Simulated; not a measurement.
# Calculated records

**AlIr (Pm-3m): phonons and vibrational spectra**

Symmetry: Pm-3m, No. 221, cubic system. The conventional cell has a = 2.989 Å, b = 2.989 Å, c = 2.989 Å, α = 90.00°, β = 90.00°, γ = 90.00°. Nearest to Al lie 8 Ir at 2.59 Å. Nearest to Ir lie 8 Al at 2.59 Å. Farther neighbours are not listed.

```xyz
2
Lattice="2.9888 0.0000 0.0000 0.0000 2.9888 0.0000 0.0000 0.0000 2.9888" Properties=species:S:1:pos:R:3 pbc="T T T"
Al    0.0000    0.0000    0.0000
Ir    1.4944    1.4944    1.4944
```

* method: DFT PBEsol, scalar-relativistic, plane waves, PAW
* program: unnamed code
* settings of one run: cutoff 420 eV, 12×12×12 k-mesh, 4×4×4 q-mesh, Methfessel-Paxton occupations, smearing width 0.15 eV
* cost: 4 runs, 1.8 min in all on 4 threads of Arm Neoverse V2, shared host (the runs of this entry)
* notes: With no gap, or one that is small against the smearing, the frequencies hang on the k mesh and the smearing, most of all near Kohn anomalies. Spin-orbit coupling is left out, which can matter for the heavy elements here. These are harmonic frequencies at zero temperature: anharmonic shifts, linewidths and thermal expansion are left out.
* space group after relaxation (within 0.01 Å): Pm-3m
* volume per atom: 13.3 Å³
* electronic character: no gap on this mesh
* highest optical mode at the zone centre (no LO-TO term): 292 cm⁻¹
* lowest optical zone-centre mode: 292 cm⁻¹
* lowest mode on the q mesh (acoustic modes at Γ apart): 78.9 cm⁻¹
* highest frequency on the path or at a solved wavevector: 443 cm⁻¹
* zero-point energy per atom: 42.6 meV
* heat capacity at 300 K: 22.2 J/(mol atoms K)
* vibrational entropy at 300 K: 27.1 J/(mol atoms K)
* Debye temperature (second moment): 469 K
* imaginary modes on the 4×4×4 q mesh: none

The structure is a minimum as far as tested: no mode is imaginary at the 10 irreducible wavevectors of the 4×4×4 mesh, and the softest away from the acoustic zeros lies at 79 cm⁻¹. The optical modes at Γ form one degenerate level at 292 cm⁻¹.

[Logs are printed without paths, hosts, clocks, repeated set-up lines and the standing remarks that a program may print on its own settings, such as how far it seeks lower states.]

[Hosts, paths, dates, database ids (printed as entryN), source tags and the programs' standing remarks are cut or masked in the printed files.]
